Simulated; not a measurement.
**ZrO2 (P2_1/c): a many-body input that goes wrong, and its mend**

Aim: the G0W0 gap of ZrO2 (P2_1/c). The first input has a fault.

Main program and level: unnamed code; G0W0 on r2SCAN, plane waves, PAW.

**1. Starting point**

Symmetry: P2_1/c, No. 14, monoclinic system. The conventional cell has a = 5.149 Å, b = 5.202 Å, c = 5.323 Å, α = 90.00°, β = 99.16°, γ = 90.00°. Nearest to Zr lie 7 O at 2.05 to 2.27 Å. O has 4 Zr at 2.15 to 2.27 Å nearest. O has 3 Zr at 2.05 to 2.16 Å nearest. Farther neighbours and most contacts between anions are not listed.

As a file:

```cif
data_structure
_symmetry_space_group_name_H-M 'P2_1/c'
_symmetry_Int_Tables_number 14
_cell_length_a 5.1487
_cell_length_b 5.2023
_cell_length_c 5.3231
_cell_angle_alpha 90.000
_cell_angle_beta 99.164
_cell_angle_gamma 90.000
_cell_volume 140.76
loop_
_atom_site_label
_atom_site_type_symbol
_atom_site_symmetry_multiplicity
_atom_site_Wyckoff_symbol
_atom_site_fract_x
_atom_site_fract_y
_atom_site_fract_z
_atom_site_occupancy
Zr1 Zr 4 e 0.27620 0.03970 0.20900 1
O1 O 4 e 0.44900 0.75590 0.47920 1
O2 O 4 e 0.06940 0.33150 0.34630 1
```

The cell and positions come from the Crystallography Open Database and are kept as given unless a step says otherwise. The default PAW set here is soft_2. Its files were made with PBE.

**2. First try**

File input.yaml:

```yaml
crystal:
  lattice:
    - [5.1487, 0.0, 0.0]
    - [0.0, 5.2023, 0.0]
    - [-0.8477618041, 0.0, 5.2551587544]
  atoms:
    - { symbol: Zr, position: [0.2762, 0.0397, 0.209] }
    - { symbol: Zr, position: [0.7238, 0.5397, 0.291] }
    - { symbol: Zr, position: [0.7238, 0.9603, 0.791] }
    - { symbol: Zr, position: [0.2762, 0.4603, 0.709] }
    - { symbol: O, position: [0.449, 0.7559, 0.4792] }
    - { symbol: O, position: [0.551, 0.2559, 0.0208] }
    - { symbol: O, position: [0.551, 0.2441, 0.5208] }
    - { symbol: O, position: [0.449, 0.7441, 0.9792] }
    - { symbol: O, position: [0.0694, 0.3315, 0.3463] }
    - { symbol: O, position: [0.9306, 0.8315, 0.1537] }
    - { symbol: O, position: [0.9306, 0.6685, 0.6537] }
    - { symbol: O, position: [0.0694, 0.1685, 0.8463] }
kpoints:
  mp_grid: { grid: [2, 2, 2], shift: [0.5, 0.5, 0.5] }
hamiltonian:
  xc: r2scan
scf:
  occupations: { method: fixed }
gw:
  n_empty_bands: 148
  ecut_chi: 60
  qp_bands: [v4, c4]
  qp_kpoints: band_edges
  screening: { model: contour_deformation }
```

Run with:

```
$ dft run input.yaml --threads 3 --pin off --max-ram 92160MiB --backend cpu --events-out ev --progress --plain --runs-dir out
```

Numbers of over 12 decimals in the logs are rounded to 6 here.

Output:

```text
Error: gw: with kpoints.mp_grid.shift ≠ [0,0,0] (counting kpoints.further_shifts) — the screening and self-energy sums and their Coulomb-singularity correction are built for an unshifted (Γ-centred) SCF mesh only — a shifted mesh is not wired; use shift: [0,0,0]
```

It took 0.05 s on 3 threads of AMD EPYC 7R13 (Zen 3), shared host; peak memory 0.038 GiB.

**What went wrong?**

The program refused the input before any cycle.

The program's message: “Error: gw: with kpoints.mp_grid.shift ≠ [0,0,0] (counting kpoints.further_shifts) — the screening and self-energy sums and their Coulomb-singularity correction are built for an unshifted (Γ-centred) S …”

The fault: shifted k mesh. The sums over q need a Γ-centred mesh.

**3. A better input**

Now the one-shot GW correction: screening in the RPA, then the self-energy of the levels asked for.

input.yaml: that of step 2 with these lines changed.

```diff
@@ -19,3 +19,3 @@
 kpoints:
-  mp_grid: { grid: [2, 2, 2], shift: [0.5, 0.5, 0.5] }
+  mp_grid: { grid: [2, 2, 2] }
 hamiltonian:
@@ -25,4 +25,4 @@
 gw:
-  n_empty_bands: 148
-  ecut_chi: 60
+  n_empty_bands: 358
+  ecut_chi: 108
   qp_bands: [v4, c4]
```

Run with:

```
$ dft run input.yaml --threads 3 --pin off --max-ram 92160MiB --backend cuda --events-out ev --progress --plain --runs-dir out --devices 1 --max-vram 13GiB
```

Output:

```text
GPUs: using 1 of 1 available (devices: 1).
[...]
device memory: the entry about to start is reckoned to put 3.0 GiB on a device that reports 54.7 GiB free (of which the cap on the GPU budget leaves the run 13.0 GiB)
GPU FFT provider: cuFFT
GPU libraries: cuBLAS 13.8.2, cuFFT 12.4.0, cuSOLVER 12.3.4
Crystal: 12 atoms, lattice volume = 140.760 Å³
Basis set: ecut = 500 eV, 3617 PW (Γ), exchange–correlation on 160×160×160 points (64 copies of the dense FFT grid, shifted against one another)
Bands: 60, of which v1, the nominal top of the filled ones, is band 48 counted from 1 (47 counted from 0)
Symmetry: 4 space group operations
[...]
k-points: 8
[...]
GPU buffer pool allocated for 64000 grid points (all kernels)
GPU transforms: local potential and band sums: pruned to the plane-wave sphere, on 40×40×40
[...]
0    45      9.5878   -25.8179     4.5226   -21.1001  0.7668     9.3922     9.3927  root
     0    46      9.6843   -26.3879     4.5479   -21.6501  0.7717     9.4940     9.4944  root
     0    47      9.9743   -26.5417     4.5836   -21.7925  0.7712     9.8084     9.8087  root
     0    48     10.2006   -25.8680     4.6372   -21.0591  0.7621    10.0285    10.0288  root
     0    49     14.7244   -10.0707    -5.0276   -15.9695  0.8142    15.6030    15.5955  root
     0    50     15.0989   -10.8699    -5.3808   -17.2606  0.8064    16.1199    16.1088  root
     0    51     15.3461   -11.1697    -5.0293   -17.1954  0.8042    16.3532    16.3426  root
     0    52     15.6368   -11.1883    -5.4054   -17.6384  0.7983    16.6945    16.6815  root
[...]
7    49     14.7831   -10.9159    -4.8588   -16.7136  0.8088    15.7307    15.7220  root
     7    50     14.7831   -10.9159    -4.8588   -16.7136  0.8088    15.7307    15.7220  root
     7    51     15.3301   -10.8722    -5.1375   -16.9858  0.8068    16.3164    16.3063  root
     7    52     15.3301   -10.8722    -5.1375   -16.9858  0.8068    16.3164    16.3063  root
[key lines of the parts left out:]
SCF converged after 8 iterations
Free energy (F): -21352.871986 eV
Fermi energy:    10.200577 eV
```

It took 25 s on 1 × NVIDIA H100 80GB HBM3 (shared by 6 runs) with 3 threads; peak memory 1.6 GiB.

This step gave:

```yaml
bands_summed: 406
rpa_eps_infinity_on_this_mesh_eigenvalues: 4.379, 4.708, 4.736
plane_waves_in_the_screening_matrix: 363
q_points_in_the_mesh: 8
g0w0_gap_on_the_mesh: 5.253 eV
k_of_the_valence_top: 0, 0, 0
k_of_the_conduction_bottom: -0.5, 0, 0
starting_gap_on_the_mesh: 4.162 eV
z_at_the_valence_top: 0.7621
z_at_the_conduction_bottom: 0.8122
least_direct_g0w0_gap_on_the_computed_points: 5.336 eV
```

The gap on the mesh goes from 4.16 eV to 5.25 eV, a correction of +1.09 eV. Between the two edge states, bare exchange in place of the xc potential would open the gap by 10.55 eV, and correlation takes back 9.46 eV.

**4. Outcome**

```json
{
  "first try": "refused after 0.05 s",
  "better run": "G0W0 gap on the mesh 5.25 eV (2×2×2 mesh, 358 empty bands, screening to 108 eV)"
}
```

The second run differs in: empty bands, screening cutoff (eV) and mesh shift. Bands and cutoff are finite, so the gap is not at the basis limit. The miss can reach some tenths of an eV and take either sign; the mesh is an error of its own. The 2×2×2 mesh is coarse for this cell (its supercell is 10 Å along the shortest edge). The RPA ε∞ on it, from the r2SCAN start, is 4.38, 4.71 and 4.74; such meshes misread the long-range screening, most where the gap is narrow. The many-body steps are scalar-relativistic: spin-orbit coupling is not in them.

[Paths, hosts, dates, memory and timing lines, banners, echoed tables and standing remarks are left out of the program output.]

[Logs are printed without paths, hosts, clocks, repeated set-up lines and the standing remarks that a program may print on its own settings, such as how far it seeks lower states.]

[Runs of the session that timed out or met a known fault of the program may be left out.]

[Cells called generated may have been cut or substituted from an entry of the Crystallography Open Database or the Materials Project.]

[Hosts, paths, dates, database ids (printed as entryN), source tags and the programs' standing remarks are cut or masked in the printed files.]
